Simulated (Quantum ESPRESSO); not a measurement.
# AlN (F-43m): functionals and potentials for phonons, part 2 of 4

Wanted: the same phonon run on AlN (F-43m) at several levels.

Quantum ESPRESSO 7.5; DFT LDA, scalar-relativistic, plane waves, PseudoDojo norm-conserving pseudopotentials.

So far. Step 2 (A first look): A gap of 3.3 eV opens on this mesh, so the crystal is taken as an insulator; the start stands at -4.8 GPa. Step 4 (Self-consistent run for the response): The cell stands at 0.012 GPa, close enough for phonons.

## (5) Linear response at Γ

At q = 0 one unit cell holds all displacements; symmetry groups them into irreducible representations that are solved one by one. The response to a field gives ε∞ and the Born charges, which polar modes need.

ph.in

```
phonons
 &inputph
    prefix='x',
    outdir='./tmp',
    fildyn='g.dyn',
    tr2_ph=1.0d-18,
    epsil=.true.,
 /
0.000000000000 0.000000000000 0.000000000000
```

The run is started by

```
> OMP_NUM_THREADS=1 mpirun -n 4 ph.x -nk 4 -in ph.in > ph.out
```

Output:

```text
[banners, grids, parts of the stress and lines that vanish by symmetry left out]
[banner, memory and clock lines left out]
Program PHONON v.7.5

     ./tmp/x.save/

     IMPORTANT: XC functional enforced from input :
     Exchange-correlation= PW
                           (   1   4   0   0   0   0   0)
     Any further DFT definition will be discarded
     Please, verify this is what you really want

     G-vector sticks info

     Reading collected, re-writing distributed wavefunctions in ./tmp/

     Number and degeneracy of irreps per q-point
       N         xq(1)         xq(2)         xq(3)   N irreps
       1   0.000000000   0.000000000   0.000000000       2
        3   3

     Calculation of q =    0.0000000   0.0000000   0.0000000

     phonons

     bravais-lattice index     =            0
     lattice parameter (alat)  =       5.7899  a.u.
     unit-cell volume          =     137.2472 (a.u.)^3
     number of atoms/cell      =            2
     number of atomic types    =            2
     kinetic-energy cut-off    =      84.0000  Ry
     charge density cut-off    =     336.0000  Ry
     convergence threshold     =      1.0E-18
     beta                      =       0.7000
     number of iterations used =            4
     Exchange-correlation= PW
                           (   1   4   0   0   0   0   0)

     celldm(1)=    5.78992  celldm(2)=    0.00000  celldm(3)=    0.00000
     celldm(4)=    0.00000  celldm(5)=    0.00000  celldm(6)=    0.00000

     crystal axes: (cart. coord. in units of alat)
               a(1) = (  0.0000  0.7071  0.7071 )
               a(2) = (  0.7071  0.0000  0.7071 )
               a(3) = (  0.7071  0.7071  0.0000 )

     reciprocal axes: (cart. coord. in units 2 pi/alat)
               b(1) = ( -0.7071  0.7071  0.7071 )
               b(2) = (  0.7071 -0.7071  0.7071 )
               b(3) = (  0.7071  0.7071 -0.7071 )

     Atoms inside the unit cell:

     Cartesian axes

     site n.  atom      mass           positions (alat units)
        1  Al     26.9815   tau(    1) = (    0.00000    0.00000    0.00000  )
        2  N      14.0070   tau(    2) = (    1.06066    1.06066    1.06066  )

     Computing dynamical matrix for
                    q = (   0.0000000   0.0000000   0.0000000 )

     25 Sym.Ops. (with q -> -q+G )

     G cutoff =  285.3154  (  14211 G-vectors)     FFT grid: ( 36, 36, 36)
     number of k points=    29
                       cart. coord. in units 2pi/alat
        k(    1) = (   0.0000000   0.0000000   0.0000000), wk =   0.0039062
        k(    2) = (   0.0883883   0.0883883  -0.0883883), wk =   0.0312500
        k(    3) = (   0.1767767   0.1767767  -0.1767767), wk =   0.0312500
        [... further k-points left out ...]

     PseudoPot. # 1 for Al read from file:
     ./pseudo/Al.upf
     Pseudo is Norm-conserving + core correction, Zval =  3.0
     Using radial grid of 1854 points,  6 beta functions with:
                l(1) =   0
                l(2) =   0
                l(3) =   1
                l(4) =   1
                l(5) =   2
                l(6) =   2

     PseudoPot. # 2 for N  read from file:
     ./pseudo/N.upf
     Pseudo is Norm-conserving + core correction, Zval =  5.0
     Using radial grid of 1058 points,  4 beta functions with:
                l(1) =   0
                l(2) =   0
                l(3) =   1
                l(4) =   1

     Mode symmetry, T_d (-43m)  point group:

     Electric field:
     Dielectric constant
     Born effective charges as d Force / d E

     Atomic displacements:
     There are    2 irreducible representations

     Representation     1      3 modes -  To be done

     Representation     2      3 modes -  To be done

     Alpha used in Ewald sum =   2.8000

     Electric Fields Calculation

      iter #   1   av.it.:   7.0
      thresh= 1.000E-02 alpha_mix =  0.700 |ddv_scf|^2 =  5.069E-08

      iter #   2   av.it.:  11.9
      thresh= 2.251E-05 alpha_mix =  0.700 |ddv_scf|^2 =  4.247E-10

      iter #   3   av.it.:  12.4
      thresh= 2.061E-06 alpha_mix =  0.700 |ddv_scf|^2 =  3.177E-11

      iter #   4   av.it.:  12.4
      thresh= 5.637E-07 alpha_mix =  0.700 |ddv_scf|^2 =  2.981E-13

      iter #   5   av.it.:  11.4
      thresh= 5.459E-08 alpha_mix =  0.700 |ddv_scf|^2 =  5.108E-16

      iter #   6   av.it.:  12.2
      thresh= 2.260E-09 alpha_mix =  0.700 |ddv_scf|^2 =  3.796E-18

      iter #   7   av.it.:  12.4
      thresh= 1.948E-10 alpha_mix =  0.700 |ddv_scf|^2 =  3.992E-20

     End of electric fields calculation

          Dielectric constant in cartesian axis

          (       4.500022387      -0.000000000      -0.000000000 )
          (      -0.000000000       4.500022387       0.000000000 )
          (      -0.000000000       0.000000000       4.500022387 )

          Effective charges (d Force / dE) in cartesian axis without acoustic sum rule applied (asr)

           atom    1  Al    Mean Z*:        2.52838
      Ex  (        2.52838        0.00000       -0.00000 )
      Ey  (        0.00000        2.52838       -0.00000 )
      Ez  (       -0.00000       -0.00000        2.52838 )
           atom    2  N     Mean Z*:       -2.53146
      Ex  (       -2.53146       -0.00000       -0.00000 )
      Ey  (       -0.00000       -2.53146       -0.00000 )
      Ez  (       -0.00000       -0.00000       -2.53146 )

          Effective charges Sum: Mean:       -0.00309
             -0.00309       -0.00000       -0.00000
             -0.00000       -0.00309       -0.00000
             -0.00000       -0.00000       -0.00309

          Effective charges (d Force / dE) in cartesian axis with asr applied:
           atom    1  Al    Mean Z*:        2.52992
      E*x (        2.52992        0.00000        0.00000 )
      E*y (        0.00000        2.52992        0.00000 )
      E*z (        0.00000        0.00000        2.52992 )
           atom    2  N     Mean Z*:       -2.52992
      E*x (       -2.52992       -0.00000       -0.00000 )
      E*y (       -0.00000       -2.52992       -0.00000 )
      E*z (       -0.00000       -0.00000       -2.52992 )

     Representation #   1 modes #   1   2   3

     Self-consistent Calculation

      iter #   1   av.it.:   8.0
      thresh= 1.000E-02 alpha_mix =  0.700 |ddv_scf|^2 =  5.680E-07

      iter #   2   av.it.:  12.4
      thresh= 7.536E-05 alpha_mix =  0.700 |ddv_scf|^2 =  5.311E-09

      iter #   3   av.it.:  12.6
      thresh= 7.288E-06 alpha_mix =  0.700 |ddv_scf|^2 =  8.188E-11

      iter #   4   av.it.:  12.6
      thresh= 9.049E-07 alpha_mix =  0.700 |ddv_scf|^2 =  7.460E-13

      iter #   5   av.it.:  12.5
      thresh= 8.637E-08 alpha_mix =  0.700 |ddv_scf|^2 =  1.875E-15

      iter #   6   av.it.:  12.3
      thresh= 4.330E-09 alpha_mix =  0.700 |ddv_scf|^2 =  1.870E-17

      iter #   7   av.it.:  12.4
      thresh= 4.325E-10 alpha_mix =  0.700 |ddv_scf|^2 =  2.106E-19

     End of self-consistent calculation

     Convergence has been achieved

     Representation #   2 modes #   4   5   6

     Self-consistent Calculation

      iter #   1   av.it.:   5.8
      thresh= 1.000E-02 alpha_mix =  0.700 |ddv_scf|^2 =  3.420E-09

      iter #   2   av.it.:  12.6
      thresh= 5.848E-06 alpha_mix =  0.700 |ddv_scf|^2 =  2.196E-10

      iter #   3   av.it.:  12.2
      thresh= 1.482E-06 alpha_mix =  0.700 |ddv_scf|^2 =  3.776E-12

      iter #   4   av.it.:  12.4
      thresh= 1.943E-07 alpha_mix =  0.700 |ddv_scf|^2 =  3.224E-14

      iter #   5   av.it.:  12.9
      thresh= 1.796E-08 alpha_mix =  0.700 |ddv_scf|^2 =  1.567E-16

      iter #   6   av.it.:  12.8
      thresh= 1.252E-09 alpha_mix =  0.700 |ddv_scf|^2 =  6.262E-18

      iter #   7   av.it.:  12.5
      thresh= 2.502E-10 alpha_mix =  0.700 |ddv_scf|^2 =  1.898E-20

     End of self-consistent calculation

     Convergence has been achieved

     Number of q in the star =    1
     List of q in the star:
          1   0.000000000   0.000000000   0.000000000

          Dielectric constant in cartesian axis

          (       4.500022387      -0.000000000      -0.000000000 )
          (      -0.000000000       4.500022387       0.000000000 )
          (      -0.000000000       0.000000000       4.500022387 )

          Effective charges (d Force / dE) in cartesian axis without acoustic sum rule applied (asr)

           atom    1  Al    Mean Z*:        2.52838
      Ex  (        2.52838        0.00000       -0.00000 )
      Ey  (        0.00000        2.52838       -0.00000 )
      Ez  (       -0.00000       -0.00000        2.52838 )
           atom    2  N     Mean Z*:       -2.53146
      Ex  (       -2.53146       -0.00000       -0.00000 )
      Ey  (       -0.00000       -2.53146       -0.00000 )
      Ez  (       -0.00000       -0.00000       -2.53146 )

          Effective charges Sum: Mean:       -0.00309
             -0.00309       -0.00000       -0.00000
             -0.00000       -0.00309       -0.00000
             -0.00000       -0.00000       -0.00309

          Effective charges (d Force / dE) in cartesian axis with asr applied:
           atom    1  Al    Mean Z*:        2.52992
      E*x (        2.52992        0.00000        0.00000 )
      E*y (        0.00000        2.52992        0.00000 )
      E*z (        0.00000        0.00000        2.52992 )
           atom    2  N     Mean Z*:       -2.52992
      E*x (       -2.52992       -0.00000       -0.00000 )
      E*y (       -0.00000       -2.52992       -0.00000 )
      E*z (       -0.00000       -0.00000       -2.52992 )

     Diagonalizing the dynamical matrix

     q = (    0.000000000   0.000000000   0.000000000 )

 **************************************************************************
     freq (    1) =      -0.032182 [THz] =      -1.073488 [cm-1]
     freq (    2) =      -0.032182 [THz] =      -1.073488 [cm-1]
     freq (    3) =      -0.032182 [THz] =      -1.073488 [cm-1]
     freq (    4) =      20.071053 [THz] =     669.498255 [cm-1]
     freq (    5) =      20.071053 [THz] =     669.498255 [cm-1]
     freq (    6) =      20.071053 [THz] =     669.498255 [cm-1]
 **************************************************************************

     Mode symmetry, T_d (-43m)  point group:

     freq (   1-   3) =         -1.1  [cm-1]   --> T_2  G_15 P_4   I+R
     freq (   4-   6) =        669.5  [cm-1]   --> T_2  G_15 P_4   I+R
```

The job ended after 45 s (4 MPI ranks of Intel Xeon at 2.70GHz, shared host).

This step gave:

```yaml
miss_of_the_charge_sum_rule: 0.003080 e
largest_acoustic_frequency_at_the_zone_centre_before_the_sum_rule: -1.07 cm⁻¹
highest_optical_zone_centre_mode_no_lo_to_term: 669.5 cm⁻¹
lowest_optical_zone_centre_mode: 669.5 cm⁻¹
mean_high_frequency_dielectric_constant: 4.5
largest_born_charge_in_size_third_of_the_trace: 2.531 e
```

Born charge (rows field, columns displacement), before the sum rule (e), principal values of the symmetric part by kind of site:

| atom | atoms with these values | low | middle | high | mean |
| --- | --- | --- | --- | --- | --- |
| Al1 | 1 | 2.53 | 2.53 | 2.53 | 2.53 |
| N2 | 1 | -2.53 | -2.53 | -2.53 | -2.53 |

In full for N2:

```
-2.53  0.00  0.00
 0.00 -2.53  0.00
 0.00  0.00 -2.53
```

High-frequency dielectric tensor:

```
4.50 0.00 0.00
0.00 4.50 0.00
0.00 0.00 4.50
```

The acoustic modes at Γ come out as far as 1.1 cm⁻¹ from zero, where they should vanish, a small numerical error; the Born charges miss their sum rule by 0.0031 e, which is good.

## (6) Zone-centre analysis

A rigid shift of the crystal must cost nothing, but grids and finite bases break this; the acoustic sum rule is imposed before the matrix is diagonalised again. With Born charges the intensities follow, and the static dielectric tensor.

dynmat.in

```
 &input
    fildyn='g.dyn',
    asr='simple',
    fileig='dynmat.eig',
    lperm=.true.,
 /
```

The run is started by

```
> dynmat.x -in dynmat.in > dynmat.out
```

Output:

```text
[banner, memory and clock lines left out]
Program DYNMAT v.7.5

     Reading Dynamical Matrix from file g.dyn
     ...Force constants read
     ...epsilon and Z* read
     A direction for q was not specified:TO-LO splitting will be absent

     Polarizability (A^3 units)
     multiply by 0.461537 for Clausius-Mossotti correction
         5.664582   -0.000000   -0.000000
        -0.000000    5.664582    0.000000
        -0.000000    0.000000    5.664582

     IR activities are in (D/A)^2/amu units

# mode   [cm-1]    [THz]      IR
    1     -0.00   -0.0000    0.0000
    2      0.00    0.0000    0.0000
    3      0.00    0.0000    0.0000
    4    669.50   20.0711   16.0152
    5    669.50   20.0711   16.0152
    6    669.50   20.0711   16.0152

Electronic dielectric permittivity tensor (relative, adimensional)
         4.500022   -0.000000   -0.000000
        -0.000000    4.500022    0.000000
        -0.000000    0.000000    4.500022

 ... with zone-center polar mode contributions
         8.246978   -0.000000    0.000000
        -0.000000    8.246978    0.000000
         0.000000    0.000000    8.246978
```

It took 0.71 s on 1 thread.

This step gave:

- mean static dielectric constant: 8.247

Unit eigenvectors of the mass-weighted matrix after the sum rule; no LO-TO term. The modes at Γ (shares of kinetic energy by element, %):

| mode | frequency (cm⁻¹) | symmetry | Al % | N % |
| --- | --- | --- | --- | --- |
| 1 | 0.0 | acoustic | 66 | 34 |
| 2 | 0.0 | acoustic | 66 | 34 |
| 3 | 0.0 | acoustic | 66 | 34 |
| 4 | 669.5 | T2 | 34 | 66 |
| 5 | 669.5 | T2 | 34 | 66 |
| 6 | 669.5 | T2 | 34 | 66 |

Displacements in mode 4 (669.5 cm⁻¹), the largest set to 1:
```
Al1  0.00 -0.52  0.00
N2   0.00  1.00  0.00
```

Degenerate modes summed, no LO-TO term. Lines of the infrared spectrum (strongest = 100):

| position (cm⁻¹) | lines merged | label | IR intensity, relative |
| --- | --- | --- | --- |
| 670 | 3 | T2 | 100 |

Static dielectric tensor (ions relaxed, fixed cell):

```
8.25 0.00 0.00
0.00 8.25 0.00
0.00 0.00 8.25
```

The rule moves no optical mode by more than 0.1 cm⁻¹.

## (7) The LO-TO splitting (1 0 0)

A longitudinal polar mode sets up a macroscopic field that stiffens it; the term hangs on the direction from which q goes to zero.

dynmat.in

```
 &input
    fildyn='g.dyn',
    asr='simple',
    fileig='dynmat.eig',
    q(1)=1.0,
    q(2)=0.0,
    q(3)=0.0,
 /
```

The run is started by

```
> dynmat.x -in dynmat.in > dynmat.out
```

Output:

```text
[banner, memory and clock lines left out]
Program DYNMAT v.7.5

     Reading Dynamical Matrix from file g.dyn
     ...Force constants read
     ...epsilon and Z* read

     Polarizability (A^3 units)
     multiply by 0.461537 for Clausius-Mossotti correction
         5.664582   -0.000000   -0.000000
        -0.000000    5.664582    0.000000
        -0.000000    0.000000    5.664582

     IR activities are in (D/A)^2/amu units

# mode   [cm-1]    [THz]      IR
    1      0.00    0.0000    0.0000
    2      0.00    0.0000    0.0000
    3      0.00    0.0000    0.0000
    4    669.50   20.0711   16.0152
    5    669.50   20.0711   16.0152
    6    906.34   27.1714   16.0152
```

It took 0.71 s on 1 thread.

Numbers from this step:

* highest mode moved by the LO-TO term: 906.3 cm⁻¹

Zone-centre frequencies as printed; negative means imaginary. Modes:

| mode | frequency (cm⁻¹) |
| --- | --- |
| 1 | 0 |
| 2 | 0 |
| 3 | 0 |
| 4 | 669.5 |
| 5 | 669.5 |
| 6 | 906.3 |

The field moves one mode, from 670 to 906 cm⁻¹; the others stay.

## (8) Relaxing the cell and atoms, PBE, PseudoDojo NC

Each level has its own equilibrium cell, and frequencies belong to that cell.

The potential files change with the level, under the same file names as before.

This step: DFT PBE, scalar-relativistic, plane waves, PseudoDojo norm-conserving pseudopotentials (Quantum ESPRESSO 7.5).

relax.in

```
 &control
    calculation='vc-relax',
    prefix='x',
    outdir='./tmp',
    pseudo_dir='./pseudo',
    tprnfor=.true.,
    tstress=.true.,
    forc_conv_thr=2.0d-05,
    etot_conv_thr=1.0d-07,
    nstep=40,
 /
 &system
    ibrav=0,
    nat=2,
    ntyp=2,
    ecutwfc=101,
    occupations='fixed',
    nbnd=6,
 /
 &electrons
    conv_thr=1.0d-11,
    mixing_beta=0.7,
    electron_maxstep=100,
 /
 &ions
 /
 &cell
    press_conv_thr=0.2,
 /
ATOMIC_SPECIES
 Al     26.9815  Al.upf
 N      14.0070  N.upf
CELL_PARAMETERS angstrom
     0.000000000    2.166501354    2.166501354
     2.166501354    0.000000000    2.166501354
     2.166501354    2.166501354    0.000000000
ATOMIC_POSITIONS crystal
 Al     0.000000000   0.000000000   0.000000000
 N      0.750000000   0.750000000   0.750000000
K_POINTS automatic
 8 8 8 0 0 0
```

The run is started by

```
> OMP_NUM_THREADS=1 mpirun -n 4 pw.x -nk 4 -in relax.in > relax.out
```

Output:

```text
[banners, grids, parts of the stress and lines that vanish by symmetry left out]
[banner, memory and clock lines left out]
Program PWSCF v.7.5

[...]
kinetic-energy cutoff     =     101.0000  Ry
     charge density cutoff     =     404.0000  Ry
     scf convergence threshold =      1.0E-11
[...]
energy convergence thresh.=      1.0E-07
     force convergence thresh. =      2.0E-05
     press convergence thresh. =      2.0E-01
     Exchange-correlation= PBE
                           (   1   4   3   4   0   0   0)
[...]
24 Sym. Ops. (no inversion) found
[...]
number of k points=    29
[...]
End of self-consistent calculation
[...]
highest occupied, lowest unoccupied level (ev):     7.2101   10.5469
!    total energy              =     -25.58365461 Ry
[...]
convergence has been achieved in  13 iterations
[...]
charge density cutoff     =     404.0000  Ry
     scf convergence threshold =      1.0E-13
[...]
press convergence thresh. =      2.0E-01
     Exchange-correlation= PBE
                           (   1   4   3   4   0   0   0)
[...]
24 Sym. Ops. (no inversion) found
[...]
number of k points=    29
[...]
c_bands:  1 eigenvalues not converged
     c_bands:  1 eigenvalues not converged
[...]
End of self-consistent calculation
[...]
highest occupied, lowest unoccupied level (ev):     6.7288   10.0411
!    total energy              =     -25.58574524 Ry
[...]
convergence has been achieved in  16 iterations
[...]
atom    1 type  1   force =    -0.00000000    0.00000000   -0.00000000
     atom    2 type  2   force =    -0.00000000    0.00000000    0.00000000
     Total force =     0.000000     Total SCF correction =     0.000000
[...]
total   stress  (Ry/bohr**3)                   (kbar)     P=       -0.04
[...]
XML data file, charge density, pseudopotentials, collected wavefunctions
```

Elapsed: 20 s, on 4 MPI ranks; 80 s of CPU time.

Relaxation path:

| step | energy less that of the first step (eV) | largest force (eV/Å) | pressure (GPa) | volume (Å³) |
| --- | --- | --- | --- | --- |
| 1 | 0.0000 | 0.0000 | 9.78 | 20.34 |
| 2 | -0.0282 | 0.0000 | -0.60 | 21.37 |
| 3 | -0.0283 | 0.0000 | -0.04 | 21.31 |
| 4 | -0.0283 | 0.0000 | 0.00 | 21.30 |
| 5 | -0.0284 | 0.0000 | 0.00 | 21.30 |

| conventional cell, symmetrised | before | after | change |
| --- | --- | --- | --- |
| a (Å) | 4.333 | 4.400 | +1.6 % |
| b (Å) | 4.333 | 4.400 | +1.6 % |
| c (Å) | 4.333 | 4.400 | +1.6 % |
| volume (Å³/atom) | 10.17 | 10.65 | +4.7 % |

The relaxed structure:

```
CELL_PARAMETERS angstrom
0.00000 2.20019 2.20019
2.20019 0.00000 2.20019
2.20019 2.20019 0.00000
ATOMIC_POSITIONS crystal
Al 0.00000 0.00000 0.00000
N 0.75000 0.75000 0.75000
```

Numbers from this step:

```
volume per atom   : 10.65 Å³
pressure          : -0.004 GPa
gap on the k-mesh : 3.312 eV
```

The volume changes by +4.7 % from the cell with which this run began.

## (9) Ground state, PBE, PseudoDojo NC

scf.in

```
 &control
    calculation='scf',
    prefix='x',
    outdir='./tmp',
    pseudo_dir='./pseudo',
    tprnfor=.true.,
    tstress=.true.,
 /
 &system
    ibrav=0,
    nat=2,
    ntyp=2,
    ecutwfc=84.0,
    occupations='fixed',
    nbnd=6,
 /
 &electrons
    conv_thr=1.0d-12,
    mixing_beta=0.7,
    electron_maxstep=100,
 /
ATOMIC_SPECIES
 Al     26.9815  Al.upf
 N      14.0070  N.upf
CELL_PARAMETERS angstrom
     0.000000000    2.200188267    2.200188267
     2.200188267    0.000000000    2.200188267
     2.200188267    2.200188267    0.000000000
ATOMIC_POSITIONS crystal
 Al     0.000000000   0.000000000   0.000000000
 N      0.750000000   0.750000000   0.750000000
K_POINTS automatic
 8 8 8 0 0 0
```

The run is started by

```
> OMP_NUM_THREADS=1 mpirun -n 4 pw.x -nk 4 -in scf.in > scf.out
```

Output:

```text
[banners, grids, parts of the stress and lines that vanish by symmetry left out]
[banner, memory and clock lines left out]
Program PWSCF v.7.5

[...]
kinetic-energy cutoff     =      84.0000  Ry
     charge density cutoff     =     336.0000  Ry
     scf convergence threshold =      1.0E-12
[...]
Exchange-correlation= PBE
                           (   1   4   3   4   0   0   0)
[...]
24 Sym. Ops. (no inversion) found
[...]
number of k points=    29
[...]
End of self-consistent calculation
[...]
highest occupied, lowest unoccupied level (ev):     6.7289   10.0411
!    total energy              =     -25.58571749 Ry
[...]
convergence has been achieved in  13 iterations
[...]
atom    1 type  1   force =     0.00000000    0.00000000    0.00000000
     atom    2 type  2   force =     0.00000000    0.00000000    0.00000000
     Total force =     0.000000     Total SCF correction =     0.000000
[...]
total   stress  (Ry/bohr**3)                   (kbar)     P=        0.14
[...]
XML data file, charge density, pseudopotentials, collected wavefunctions
```

The job ended after 6.2 s (4 MPI ranks; 23 s of CPU time).

Numbers from this step:

- pressure: 0.01400 GPa

[end of part 2 of 4]

[Host names and launcher messages were left out of these logs when they were recorded.]

[Logs are printed without paths, hosts, clocks, repeated set-up lines and the standing remarks that a program may print on its own settings, such as how far it seeks lower states.]

[Hosts, paths, dates, database ids (printed as entryN), source tags and the programs' standing remarks are cut or masked in the printed files.]
